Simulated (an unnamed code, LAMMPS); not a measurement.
# N in place of O at several sites of glassy 96B2O3-4CaO (mol %) (117 atoms): runs compared

At which site of glassy 96B2O3-4CaO (mol %) (117 atoms) does N in place of O cost least, and what about the site decides it?

Computed with the unnamed code: Kohn-Sham DFT, PBEsol, PAW (set soft_2), plane waves.

### Step 1. The cell as built

The cell holds 117 atoms: 46 B, 1 Ca and 70 O. Cell: a = 10.947 Å, b = 10.947 Å, c = 10.947 Å, α = 90.0°, β = 90.0°, γ = 90.0°. 117 atoms (46 B, 1 Ca, 70 O) placed at random at 1.97 g/cm³, melted at 3000 K for 20 ps at fixed volume with the Buckingham and Coulomb pair potential of Guillot and Sator (Geochim. Cosmochim. Acta 71, 1249 (2007)) with the boron terms of Wang et al. (J. Non-Cryst. Solids 498, 294 (2018)). Quenched from 3000 K to 300 K at 10 K/ps and fixed volume, held 10 ps at zero pressure, then minimised at fixed cell.

What the set-up can't give: The quench rate of 10 K/ps is many orders above laboratory rates, so the cell is likely richer in defects and strain than a real sample. The network of bonds at the start is that of the classical potential that made the cell, and needn't be the one that DFT or experiment would give. Sampling is at Γ alone, for a cell whose shortest periodic width is 11 Å.

### Step 2. The reference run

The reference is a single point at the end of the relaxation.

Every defect cell starts from the geometry of this run and is relaxed in the fixed cell.

Its input, with most atom lines left out:

```yaml
crystal:
  lattice:
    - [10.94725, 0.0, 0.0]
    - [0.0, 10.94725, 0.0]
    - [0.0, 0.0, 10.94725]
  atoms:
    - { symbol: B, position: [0.25514, 0.14473, 0.83308] }
    - { symbol: B, position: [0.96848, 0.0675, 0.77573] }
    - { symbol: B, position: [0.39471, 0.31145, 0.45301] }
    - { symbol: B, position: [0.02028, 0.03128, 0.9941] }
    - { symbol: B, position: [0.60846, 0.32892, 0.55798] }
    - { symbol: B, position: [0.39684, 0.36754, 0.22241] }
    - { symbol: B, position: [0.95298, 0.40564, 0.95981] }
    [... atom lines 8 to 117 left out ...]
kpoints:
  mp_grid: { grid: [1, 1, 1] }
hamiltonian:
  xc: pbesol
scf:
  occupations: { method: fixed }
output:
  forces: true
  stress: true
  populations: true
  dos:
    method: { smearing: { sigma: 0.1 } }
    de: 0.1
    projected: { site_lists: { B: [B], Ca: [Ca], O: [O] } }
  eigenvalues: true
  write_density: true
  write_potential: true
  volumetric_format: npy
  elf: true
```

* free energy per atom: -411.7347 eV/atom
* r.m.s. force component: 0.00778 eV/Å
* pressure: -1.906 GPa

Filled and empty levels are parted by 4.53 eV (at Γ alone); a semilocal functional tends to put such gaps too low. In a disordered cell it changes from sample to sample, and tail or defect levels can set it.

### Step 3. The runs

Each row is one run, on 4 threads of Arm Neoverse V2, shared host. The free energy is the program's total, comparable only between runs with the same functional, potentials and atoms.

| run | atoms | outcome | ionic steps, all passes | free energy (eV) | time | host memory (GiB) |
| --- | --- | --- | --- | --- | --- | --- |
| Single point at the start | 117 | converged | - | -48162.942 | 11 s | 1.6 |
| Relaxation | 117 | converged | 25 | -48172.957 | 3.3 min | 1.5 |
| Single point at the relaxed geometry | 117 | converged | - | -48172.957 | 19 s | 1.7 |
| N on a site of O, site O60 | 117 | converged | 17 | -47988.724 | 7.7 min | 2.9 |
| N on a site of O, site O111 | 117 | converged | 9 | -47988.457 | 4.5 min | 2.9 |
| N on a site of O, site O91 | 117 | converged | 13 | -47988.407 | 6.4 min | 2.9 |
| N on a site of O, site O77 | 117 | converged | 15 | -47988.468 | 6.7 min | 2.9 |
| N on a site of O, site O62 | 117 | converged | 15 | -47988.301 | 7.2 min | 2.9 |

The surroundings of site O60, the cheapest one, after relaxation, nearest first, numbered as they follow in the input and with coordinates relative to it.

| atom | x | y | z | distance (Å) | bonds | moment (μB) |
| --- | --- | --- | --- | --- | --- | --- |
| N60 | -0.10 | -0.19 | -0.21 | 0.30 | 2 | 0.39 |
| B44 | 0.10 | -0.88 | 1.00 | 1.34 | 3 | -0.01 |
| B5 | -0.50 | 0.75 | -1.19 | 1.49 | 3 | -0.01 |
| O66 | 1.03 | -0.41 | 1.89 | 2.19 | 2 | 0.07 |
| O89 | 0.47 | 1.62 | -1.69 | 2.39 | 2 | 0.01 |
| O88 | -0.58 | -2.05 | 1.32 | 2.51 | 2 | 0.02 |
| O77 | -1.80 | 0.79 | -1.57 | 2.52 | 2 | 0.03 |
| B28 | 0.26 | 2.29 | 1.27 | 2.63 | 3 | 0.00 |
| O56 | 1.51 | 2.30 | 0.71 | 2.84 | 2 | 0.00 |
| O109 | -0.04 | 1.68 | 2.43 | 2.96 | 2 | 0.00 |
| O108 | -0.75 | 2.93 | 0.53 | 3.07 | 2 | 0.00 |
| B24 | 0.73 | 0.55 | 2.98 | 3.11 | 4 | 0.00 |

The column of bonds counts only the pairs O-B within 1.83 Å, O-Ca within 2.83 Å, B-N within 1.82 Å; other neighbours, such as metal atoms beside each other in a compound, aren't counted, and periodic images can show an atom twice.

### Step 4. The sites compared

All these cells hold the same atoms, so their energies can be compared with no chemical potential.

| site | neighbours | mean distance (Å) | atoms within 6 Å | energy over the best site (eV) | before relaxation (eV) | gain on relaxing (eV) | moment (μB) |
| --- | --- | --- | --- | --- | --- | --- | --- |
| O60 | B2 | 1.37 | 82 | 0.00 | 0.00 | 0.43 | 1.0 |
| O77 | B2 | 1.36 | 84 | 0.26 | 0.09 | 0.26 | 1.0 |
| O111 | CaB2 | 1.85 | 84 | 0.27 | 0.06 | 0.22 | 1.0 |
| O91 | B2 | 1.37 | 77 | 0.32 | 0.28 | 0.39 | 1.0 |
| O62 | B2 | 1.39 | 79 | 0.42 | 0.27 | 0.27 | 1.0 |

Neighbours are those of the relaxed host within 1.83 Å (O-B), 2.83 Å (O-Ca); other pairs aren't counted.

### Step 5. What came out

The cheapest site is O60 (2 neighbours, B2); the dearest, O62 (2 neighbours, B2), costs 0.42 eV more. By coordination the energies over the best site are 0.00 to 0.42 eV with 2 neighbours and 0.27 eV with 3 neighbours. Relaxation gains 0.22 to 0.43 eV and leaves the best site the same.

**Limits.** Defects are neutral and interact with their images. The reference ran with fixed occupations, but 5 of the 5 defect cells with fermi-dirac smearing of 0.025 eV, spin polarised. In a disordered cell the relaxation can also rearrange atoms far from the site. In the spin-polarised runs the search for a state of lower energy was switched off. Only 5 of the 70 O sites were tried; unless symmetry makes the others alike to these, a cheaper one may exist. A local or semilocal functional tends to spread out the unpaired spin of such defects. The pressure of -1.9 GPa shows the cell to be stretched for this functional.

The DFT runs together took 36 min of wall time.

[Logs are printed without paths, hosts, clocks, repeated set-up lines and the standing remarks that a program may print on its own settings, such as how far it seeks lower states.]

[Hosts, paths, dates, database ids (printed as entryN), source tags and the programs' standing remarks are cut or masked in the printed files.]
